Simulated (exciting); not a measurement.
# Core excitons at the Se K edge of Li2Se

Wanted: the near-edge spectrum and the bound core excitons at the Se K edge of Li2Se.

Program: exciting sodium. Level of theory: X-ray absorption, core-level Bethe-Salpeter equation, exchange and statically screened direct term, Tamm-Dancoff, all-electron LAPW+lo PBE. Results are calculated unless marked as measured.

### Step 1. The starting structure

The structure is cubic, space group Fm-3m (No. 225). Conventional cell: a = 6.005 Å, b = 6.005 Å, c = 6.005 Å, α = 90.00°, β = 90.00°, γ = 90.00°. Se has 8 Li at 2.60 Å nearest. Li has 4 Se at 2.60 Å nearest. Farther neighbours and most contacts between anions are not listed.

Coordinates:

```xyz
3
Lattice="0.0000 3.0025 3.0025 3.0025 0.0000 3.0025 3.0025 3.0025 0.0000" Properties=species:S:1:pos:R:3 pbc="T T T"
Se    0.0000    0.0000    0.0000
Li    4.5038    4.5038    4.5038
Li    1.5012    1.5012    1.5012
```

Differences between curves are given as r.m.s. difference over r.m.s. height.

### Step 2. Ground state

The species files are the program's own, with muffin-tin radii set in the input.

Input file input.xml:

```
<input>
  <title>Li2Se</title>
  <structure speciespath="." autormt="false" epslat="1.0e-5">
    <crystal>
      <basevect>0.0000000000 5.6739026881 5.6739026881</basevect>
      <basevect>5.6739026881 0.0000000000 5.6739026881</basevect>
      <basevect>5.6739026881 5.6739026881 0.0000000000</basevect>
    </crystal>
    <species speciesfile="Se.xml" rmt="2.300">
      <atom coord="0.0000000000 0.0000000000 0.0000000000"/>
    </species>
    <species speciesfile="Li.xml" rmt="2.300">
      <atom coord="0.7500000000 0.7500000000 0.7500000000"/>
      <atom coord="0.2500000000 0.2500000000 0.2500000000"/>
    </species>
  </structure>
  <groundstate do="fromscratch" xctype="GGA_PBE" ngridk="4 4 4" rgkmax="7" gmaxvr="14" nempty="8" swidth="0.001" maxscl="100" epsengy="1e-5"/>
</input>
```

On the command line:

```
> OMP_NUM_THREADS=1 mpirun -n 4 exciting
```

Numbers of over 12 decimals in the logs are rounded to 6 here.

The log of the run:

```text
EXCITING SODIUM started
********************************************************************************
* Ground-state run starting from atomic densities                              *
********************************************************************************
+ Starting initialization                                                      +
[... lattice and species ...]
 Spin treatment                             :    spin-unpolarised
 Number of Bravais lattice symmetries       :      48
[...]
+ Self-consistent loop stopped                                                 +
 STATE.OUT is written
********************************************************************************
* Groundstate module stopped                                                   *
********************************************************************************
 Total time spent (seconds)                 :        17.80
- CAUTION! Warnings have been written in file WARNING.OUT !                    -
| EXCITING SODIUM stopped                                                      =
[key lines of the parts left out:]
Total energy                               :     -2445.42717630
Fermi energy                               :         0.09631400
```

Elapsed: 20 s, on 4 MPI ranks of Arm Neoverse V1, shared host.

The warnings file holds hints only, no warning.

The mesh shows a gap of 2.99 eV. Core levels (Dirac, from the valence top):

```tsv
atom	level	energy (eV)
Se	2s1/2	-1598.9
Se	2p1/2	-1433.6
Se	2p3/2	-1391.8
Se	3s1/2	-205.9
Se	3p1/2	-149.4
Se	3p3/2	-143.5
```

### Step 3. A richer basis for the empty states

Each species file gets more local orbitals, built from u and its energy derivative at 0.15 Ha and u at 0.9 Ha.

input.xml is that of step 2.

Input file SPECIES.xml, added lines:

```
<lo l="L">  <!-- L = 0, 1, 2 -->
  <wf matchingOrder="0" trialEnergy="0.1500" searchE="false"/>
  <wf matchingOrder="1" trialEnergy="0.1500" searchE="false"/>
  <wf matchingOrder="0" trialEnergy="0.9000" searchE="false"/>
</lo>
```

On the command line:

```
> OMP_NUM_THREADS=1 mpirun -n 4 exciting
```

The log of the run:

```text
EXCITING SODIUM started
********************************************************************************
* Ground-state run starting from atomic densities                              *
********************************************************************************
+ Starting initialization                                                      +
[... lattice and species ...]
 Spin treatment                             :    spin-unpolarised
 Number of Bravais lattice symmetries       :      48
[...]
+ Self-consistent loop stopped                                                 +
 STATE.OUT is written
********************************************************************************
* Groundstate module stopped                                                   *
********************************************************************************
 Total time spent (seconds)                 :        15.20
- CAUTION! Warnings have been written in file WARNING.OUT !                    -
| EXCITING SODIUM stopped                                                      =
[key lines of the parts left out:]
Total energy                               :     -2445.42752448
Fermi energy                               :         0.09663412
```

It took 16 s on 4 MPI ranks.

Against the first ground state the total energy moves by -3 meV an atom and the gap by -0.01 eV.

### Step 4. Screening, kernels and BSE for Se atom 1

The absorber has 8 Li at 2.60 Å (cubic, site symmetry m-3m).

Edit input.xml of step 3 so:

```diff
@@ -16,3 +16,20 @@
   </structure>
-  <groundstate do="fromscratch" xctype="GGA_PBE" ngridk="4 4 4" rgkmax="7" gmaxvr="14" nempty="8" swidth="0.001" maxscl="100" epsengy="1e-5"/>
+  <groundstate do="skip" xctype="GGA_PBE" ngridk="4 4 4" rgkmax="7" gmaxvr="14" nempty="8" swidth="0.001" maxscl="100" epsengy="1e-5"/>
+  <xs xstype="BSE" ngridk="5 5 5" ngridq="5 5 5" vkloff="0.097 0.273 0.493" rgkmax="7" nempty="25" gqmax="3" lmaxapwwf="5" lmaxemat="2" broad="0.04300" tevout="true">
+    <energywindow intv="458.793 460.410" points="439"/>
+    <screening screentype="full" nempty="44"/>
+    <BSE xas="true" xasspecies="1" xasatom="1" xasedge="K" bsetype="singlet" nstlxas="1 21"/>
+    <qpointset>
+      <qpoint>0 0 0</qpoint>
+    </qpointset>
+    <plan>
+      <doonly task="xsgeneigvec"/>
+      <doonly task="writepmatxs"/>
+      <doonly task="scrgeneigvec"/>
+      <doonly task="scrwritepmat"/>
+      <doonly task="screen"/>
+      <doonly task="scrcoulint"/>
+      <doonly task="exccoulint"/>
+    </plan>
+  </xs>
 </input>
```

Input file input.xml for the last start (plan only):

```
  <plan>
    <doonly task="bse"/>
  </plan>
```

On the command line:

```
> OMP_NUM_THREADS=1 mpirun -n 4 exciting
> OMP_NUM_THREADS=4 exciting
```

The log of the run:

```text
| EXCITING SODIUM started for task xsgeneigvec ( 301)                          =
One-shot GS runs for BSE calculations
One-shot GS runs for k+qmt/2 grids
Info(xsgeneigvec): Generating eigenvectors for Q-point      1
Info(xsgeneigvec): Generation of eigenvectors finished
| EXCITING SODIUM started for task writepmatxs ( 320)                          =
Info(writepmatxs): Momentum matrix elements finished
| EXCITING SODIUM started for task scrgeneigvec ( 401)                         =
One-shot GS runs for BSE calculations
One-shot GS runs for k+qmt/2 grids
[...]
Info(setup_bse_block): Setting up RR part of hamiltonian
Info(setup_bse_block): Singlet spin state
Info(bse): Diagonalizing RR Hamiltonian (TDA)
Info(bse): Invoking Lapack routine ZHEEVR
      5250 eigen solutions found in the interval:
         i1=       1 i2=    5250
Info(bse): Writing excition energies and oscillator strengths to text file.
Info(makespectrum_dist): Making spectrum using formula for coupling with time reversed AR basis.
Info(makespectrum_dist): Using formalism for vanishing momentum transfer.
Info(writederived): Writing quantities derived from the macroscopic dielectric function.
Info(bselauncher): Spectrum finished for iqmt=  1
Info(bselauncher): All done for BSE type singlet
```

It took 20 min on 4 MPI ranks.

Wall time by task: xsgeneigvec 3.8 s, writepmatxs 8.5 s, scrgeneigvec 3.1 s, scrwritepmat 2.3 s, screen 1.7 min, scrcoulint 7.7 min, exccoulint 9.3 min, bse 73 s.

The Se K spectrum of Se atom 1 (energy from the Kohn–Sham onset, core level to the lowest empty state found on the meshes used, 12496.40 eV; the ground-state mesh sets it, and the shifted mesh has its lowest transition 0.09 eV above it; Im ε scaled to the maximum of the singlet run; cut below the end of the band set):

```tsv
E (eV)	Im ε
-8.5	0.03
-8.0	0.03
-7.5	0.03
-7.0	0.03
-6.5	0.04
-6.0	0.04
-5.5	0.05
-5.0	0.05
-4.5	0.06
-4.0	0.07
-3.5	0.08
-3.0	0.10
-2.5	0.12
-2.0	0.16
-1.5	0.20
-1.0	0.27
-0.5	0.38
0.0	0.53
0.5	0.69
1.0	0.79
1.5	0.86
2.0	0.93
2.5	0.99
3.0	1.00
3.5	0.97
4.0	0.91
4.5	0.84
5.0	0.77
5.5	0.70
6.0	0.65
6.5	0.60
7.0	0.54
7.5	0.49
8.0	0.46
8.5	0.45
9.0	0.46
9.5	0.48
10.0	0.49
10.5	0.49
11.0	0.46
11.5	0.42
12.0	0.39
12.5	0.38
13.0	0.37
13.5	0.36
14.0	0.34
14.5	0.32
15.0	0.32
15.5	0.31
16.0	0.31
16.5	0.31
17.0	0.31
17.5	0.31
18.0	0.30
18.5	0.29
```

Maxima (height): 2.8 eV (1.00) and 10.0 eV (0.49).

The Hamiltonian has 5250 rows. The lowest groups of eigenvalues and the brightest ones, on the scale above (the program counts from the shifted mesh's onset, 0.09 eV higher). Core spinors bring spin-forbidden partners, so dark means forbidden by spin or by symmetry, and the shifted mesh splits states that symmetry would keep together:

```tsv
energy (eV)	states within 10 meV	relative strength
-0.687	2	0.0014
-0.426	2	0.0075
-0.317	2	0.0068
-0.109	2	0.0053
-0.026	2	0.32
0.005	2	0.016
0.239	2	0.57
0.457	2	0.64
0.597	2	0.64
2.287	2	0.64
2.321	4	1.00
3.690	4	0.55
6.347	4	0.64
```

### Step 5. Independent particles

Edit input.xml of step 4 so:

```diff
@@ -20,3 +20,3 @@
     <screening screentype="full" nempty="44"/>
-    <BSE xas="true" xasspecies="1" xasatom="1" xasedge="K" bsetype="singlet" nstlxas="1 21"/>
+    <BSE xas="true" xasspecies="1" xasatom="1" xasedge="K" bsetype="IP" nstlxas="1 21"/>
     <qpointset>
@@ -25,9 +25,3 @@
     <plan>
-      <doonly task="xsgeneigvec"/>
-      <doonly task="writepmatxs"/>
-      <doonly task="scrgeneigvec"/>
-      <doonly task="scrwritepmat"/>
-      <doonly task="screen"/>
-      <doonly task="scrcoulint"/>
-      <doonly task="exccoulint"/>
+      <doonly task="bse"/>
     </plan>
```

On the command line:

```
> OMP_NUM_THREADS=4 exciting
```

The log of the run:

```text
| EXCITING SODIUM started for task bse ( 445)                                  =
Info(bselauncher): Init time:    0.416538
Info(bselauncher): Setting up and diagonalizing BSE Hamiltonian.
Info(bselauncher): Using momentum transfer vectors from list :   1 to  1
Info(bselauncher): Distributing qmt-points over   1 processes.
Info(bselauncher): BSE type: IP
Info(bselauncher): Momentum transfer list index: iqmt=  1
Info(bselauncher): Momentum transfer: vqmtl=   0.000   0.000   0.000
Info(bse): Inspecting occupations...
Info(setranges_modxs): Number of non-reduced k-points:      125
[...]
highest unoccupied state:  32
  Opening gap with a scissor of:      0.000/H      0.000/eV
Info(select_transitions): Number of participating transitions:    5250
Info(bse): Selecting transitions...
Info(bse):bsegap (eV): 12496.484702
Info(bse): IP requested, nothing much to do
Info(bse): Writing excition energies and oscillator strengths to text file.
Info(makespectrum_dist): Making spectrum using formula for coupling with time reversed AR basis.
Info(makespectrum_dist): Using formalism for vanishing momentum transfer.
Info(writederived): Writing quantities derived from the macroscopic dielectric function.
Info(bselauncher): Spectrum finished for iqmt=  1
Info(bselauncher): All done for BSE type IP
```

Run time: 1.5 s. Hardware: 4 threads.

Maxima (height): 6.7 eV (0.74) and 11.7 eV (0.63). The spectrum differs from the singlet run by 50 % r.m.s. Moving the earlier curve by +3.4 eV leaves 23 %. The highest maximum lies at 6.7 eV (0.74), against 2.8 eV (1.00).

### Step 6. Exchange alone

Edit input.xml of step 5 so:

```diff
@@ -20,3 +20,3 @@
     <screening screentype="full" nempty="44"/>
-    <BSE xas="true" xasspecies="1" xasatom="1" xasedge="K" bsetype="IP" nstlxas="1 21"/>
+    <BSE xas="true" xasspecies="1" xasatom="1" xasedge="K" bsetype="RPA" nstlxas="1 21"/>
     <qpointset>
```

On the command line:

```
> OMP_NUM_THREADS=4 exciting
```

The log of the run:

```text
| EXCITING SODIUM started for task bse ( 445)                                  =
Info(bselauncher): Init time:    0.416930
Info(bselauncher): Setting up and diagonalizing BSE Hamiltonian.
Info(bselauncher): Using momentum transfer vectors from list :   1 to  1
Info(bselauncher): Distributing qmt-points over   1 processes.
Info(bselauncher): BSE type: RPA
Info(bselauncher): Momentum transfer list index: iqmt=  1
Info(bselauncher): Momentum transfer: vqmtl=   0.000   0.000   0.000
Info(bse): Inspecting occupations...
Info(setranges_modxs): Number of non-reduced k-points:      125
[...]
Info(setup_bse_block): Setting up RR part of hamiltonian
Info(setup_bse_block): Using RPA approximation
Info(bse): Diagonalizing RR Hamiltonian (TDA)
Info(bse): Invoking Lapack routine ZHEEVR
      5250 eigen solutions found in the interval:
         i1=       1 i2=    5250
Info(bse): Writing excition energies and oscillator strengths to text file.
Info(makespectrum_dist): Making spectrum using formula for coupling with time reversed AR basis.
Info(makespectrum_dist): Using formalism for vanishing momentum transfer.
Info(writederived): Writing quantities derived from the macroscopic dielectric function.
Info(bselauncher): Spectrum finished for iqmt=  1
Info(bselauncher): All done for BSE type RPA
```

The job ended after 76 s (4 threads).

Maxima (height): 6.7 eV (0.74) and 11.7 eV (0.63). The spectrum is that of the independent-particle run within 1 %.

### Step 7. Coarser mesh

Changed against the first singlet run: k mesh from 5×5×5 to 3×3×3.

Edit input.xml of step 6 so:

```diff
@@ -17,6 +17,6 @@
   <groundstate do="skip" xctype="GGA_PBE" ngridk="4 4 4" rgkmax="7" gmaxvr="14" nempty="8" swidth="0.001" maxscl="100" epsengy="1e-5"/>
-  <xs xstype="BSE" ngridk="5 5 5" ngridq="5 5 5" vkloff="0.097 0.273 0.493" rgkmax="7" nempty="25" gqmax="3" lmaxapwwf="5" lmaxemat="2" broad="0.04300" tevout="true">
+  <xs xstype="BSE" ngridk="3 3 3" ngridq="3 3 3" vkloff="0.097 0.273 0.493" rgkmax="7" nempty="25" gqmax="3" lmaxapwwf="5" lmaxemat="2" broad="0.04300" tevout="true">
     <energywindow intv="458.793 460.410" points="439"/>
     <screening screentype="full" nempty="44"/>
-    <BSE xas="true" xasspecies="1" xasatom="1" xasedge="K" bsetype="RPA" nstlxas="1 21"/>
+    <BSE xas="true" xasspecies="1" xasatom="1" xasedge="K" bsetype="singlet" nstlxas="1 21"/>
     <qpointset>
@@ -25,3 +25,9 @@
     <plan>
-      <doonly task="bse"/>
+      <doonly task="xsgeneigvec"/>
+      <doonly task="writepmatxs"/>
+      <doonly task="scrgeneigvec"/>
+      <doonly task="scrwritepmat"/>
+      <doonly task="screen"/>
+      <doonly task="scrcoulint"/>
+      <doonly task="exccoulint"/>
     </plan>
```

Input file input.xml for the last start (plan only):

```
  <plan>
    <doonly task="bse"/>
  </plan>
```

On the command line:

```
> OMP_NUM_THREADS=1 mpirun -n 4 exciting
> OMP_NUM_THREADS=4 exciting
```

The log of the run:

```text
| EXCITING SODIUM started for task xsgeneigvec ( 301)                          =
One-shot GS runs for BSE calculations
One-shot GS runs for k+qmt/2 grids
Info(xsgeneigvec): Generating eigenvectors for Q-point      1
Info(xsgeneigvec): Generation of eigenvectors finished
| EXCITING SODIUM started for task writepmatxs ( 320)                          =
Info(writepmatxs): Momentum matrix elements finished
| EXCITING SODIUM started for task scrgeneigvec ( 401)                         =
One-shot GS runs for BSE calculations
One-shot GS runs for k+qmt/2 grids
[...]
Info(setup_bse_block): Setting up RR part of hamiltonian
Info(setup_bse_block): Singlet spin state
Info(bse): Diagonalizing RR Hamiltonian (TDA)
Info(bse): Invoking Lapack routine ZHEEVR
      1134 eigen solutions found in the interval:
         i1=       1 i2=    1134
Info(bse): Writing excition energies and oscillator strengths to text file.
Info(makespectrum_dist): Making spectrum using formula for coupling with time reversed AR basis.
Info(makespectrum_dist): Using formalism for vanishing momentum transfer.
Info(writederived): Writing quantities derived from the macroscopic dielectric function.
Info(bselauncher): Spectrum finished for iqmt=  1
Info(bselauncher): All done for BSE type singlet
```

The job ended after 2.9 min (4 MPI ranks).

Wall time by task: xsgeneigvec 2.5 s, writepmatxs 3.4 s, scrgeneigvec 1.7 s, scrwritepmat 1.9 s, screen 8.8 s, scrcoulint 24 s, exccoulint 2.1 min, bse 1.4 s.

These settings are cheaper. The spectrum differs from the singlet run by 3 % r.m.s. The first bright state moves from -0.03 to -0.44 eV. The lowest bare transition of this run lies at 0.24 eV, against 0.09. A coarse mesh samples few band energies, and it inflates the long-range part of the attraction.

```tsv
E (eV)	first run	this run
-8.0	0.03	0.03
-7.0	0.03	0.03
-6.0	0.04	0.04
-5.0	0.05	0.05
-4.0	0.07	0.07
-3.0	0.10	0.10
-2.0	0.16	0.16
-1.0	0.27	0.28
0.0	0.53	0.53
1.0	0.79	0.78
2.0	0.93	0.92
3.0	1.00	0.97
4.0	0.91	0.89
5.0	0.77	0.80
6.0	0.65	0.69
7.0	0.54	0.53
8.0	0.46	0.46
9.0	0.46	0.48
10.0	0.49	0.47
11.0	0.46	0.44
12.0	0.39	0.38
13.0	0.37	0.38
14.0	0.34	0.34
15.0	0.32	0.33
16.0	0.31	0.32
17.0	0.31	0.32
18.0	0.30	0.31
```

### Step 8. The levels of theory side by side

```tsv
level	curve passes 0.15 (eV)	highest maximum (eV)	its height
IP	0.4	6.7	0.74
RPA	0.4	6.7	0.74
singlet	-2.0	2.8	1.00
```

```tsv
E (eV)	IP	RPA	singlet
-8.0	0.02	0.02	0.03
-7.0	0.02	0.02	0.03
-6.0	0.02	0.02	0.04
-5.0	0.03	0.03	0.05
-4.0	0.03	0.03	0.07
-3.0	0.04	0.04	0.10
-2.0	0.06	0.06	0.16
-1.0	0.08	0.08	0.27
0.0	0.12	0.12	0.53
1.0	0.21	0.21	0.79
2.0	0.32	0.32	0.93
3.0	0.43	0.43	1.00
4.0	0.57	0.57	0.91
5.0	0.69	0.69	0.77
6.0	0.73	0.73	0.65
7.0	0.73	0.73	0.54
8.0	0.66	0.66	0.46
9.0	0.54	0.54	0.46
10.0	0.54	0.54	0.49
11.0	0.61	0.61	0.46
12.0	0.62	0.62	0.39
13.0	0.54	0.54	0.37
14.0	0.50	0.50	0.34
15.0	0.46	0.46	0.32
16.0	0.44	0.44	0.31
17.0	0.44	0.44	0.31
18.0	0.44	0.44	0.30
```

### Step 9. Summary of results

- absorber and edge: Se K, atom 1
- surroundings: 8 Li at 2.60 Å (cubic, site symmetry m-3m)
- first bright state: -0.03 eV from the Kohn–Sham onset, on this mesh
- highest maximum: 2.8 eV
- cost of the BSE run: 20 min on 4 MPI ranks of Arm Neoverse V1, shared host; the last task ran on as many threads

Is a core exciton bound? Undecided on this mesh: the first bright state (over 5 % of the brightest) lies at -0.03 eV from the Kohn–Sham onset and at -0.12 eV from the lowest bare transition of its own mesh; weaker or dark states reach down to -0.69 eV. Exchange alone changes the independent-particle spectrum by 0.0 % r.m.s. With 125 k points the binding energies are rough. The kernel cutoff is low for a compact core orbital, so the effect of exchange is a lower bound. The zero comes from the unshifted 4×4×4 ground-state mesh; it is exact only where the band minimum lies on that mesh. The Kohn–Sham onset, 12496 eV, is no photon energy (tabulated edge of the element: 12658 eV): the scale needs a rigid shift. No quasiparticle correction widens the gap or stretches the bands. Vibrations and energy-dependent lifetimes are left out. The structure is a published determination, not relaxed.

[Banner, clock and machine lines of the logs are left out without a mark of their own.]

[Logs are printed without paths, hosts, clocks, repeated set-up lines and the standing remarks that a program may print on its own settings, such as how far it seeks lower states.]

[Hosts, paths, dates, database ids (printed as entryN), source tags and the programs' standing remarks are cut or masked in the printed files.]
